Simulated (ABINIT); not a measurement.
Planning a run of ABINIT 10.8.3 on KF (Pm-3m). The input:

```
acell 3*1.0 Angstrom
rprim 
  3.258955000000 0.000000000000 0.000000000000
  0.000000000000 3.258955000000 0.000000000000
  0.000000000000 0.000000000000 3.258955000000
ntypat 2
znucl 19 9
natom 2
typat 1 2
xred 
  0.000000000000 0.000000000000 0.000000000000
  0.500000000000 0.500000000000 0.500000000000
pp_dirpath "pseudos"
pseudos "K.upf, F.upf"
ecut 36
ngkpt 4 4 4
nshiftk 1
shiftk 0 0 0
kptopt 1
chksymbreak 0
istwfk *1
occopt 1
irdwfk 1
optdriver 4
nband 27
gwcalctyp 28
ecutsigx 36
symsigma 0
nkptgw 10
kptgw 
  0.0000000000 0.0000000000 0.0000000000
  0.2500000000 0.0000000000 0.0000000000
  0.5000000000 0.0000000000 0.0000000000
  0.2500000000 0.2500000000 0.0000000000
  0.5000000000 0.2500000000 0.0000000000
  0.5000000000 0.5000000000 0.0000000000
  0.2500000000 0.2500000000 0.2500000000
  0.5000000000 0.2500000000 0.2500000000
  0.5000000000 0.5000000000 0.2500000000
  0.5000000000 0.5000000000 0.5000000000
bdgw 
  1 14
  1 14
  1 14
  1 14
  1 14
  1 14
  1 14
  1 14
  1 14
  1 14
ecuteps 3.2
irdscr 1
ppmodel 1
irdqps 1
rhoqpmix 0.3
indata_prefix "in"
outdata_prefix "out"
tmpdata_prefix "tmp"
```

```sh
OMP_NUM_THREADS=1 mpirun -n 4 abinit run.abi > log
```

Estimate wall time and host memory on 4 MPI ranks of Arm Neoverse V1, shared host.

It took 37 s; on shared hardware allow 19 s to 75 s. Peak host memory was 0.85 GiB.

[Paths, hosts, dates, memory and timing lines, banners, echoed tables and standing remarks are left out of the program output.]

[Logs are printed without paths, hosts, clocks, repeated set-up lines and the standing remarks that a program may print on its own settings, such as how far it seeks lower states.]

[Runs of the session that timed out or met a known fault of the program may be left out.]

[Hosts, paths, dates, database ids (printed as entryN), source tags and the programs' standing remarks are cut or masked in the printed files.]

[G0W0 gaps are taken among the corrected bands and points alone; a level outside them can change the order at an edge.]

[Where the unnamed code stands beside ABINIT at settings called matched, ABINIT's density can come from a denser mesh and the files from another edition; pairs whose starting gaps differed by over 0.03 eV were left out, so agreement reads better than it is.]
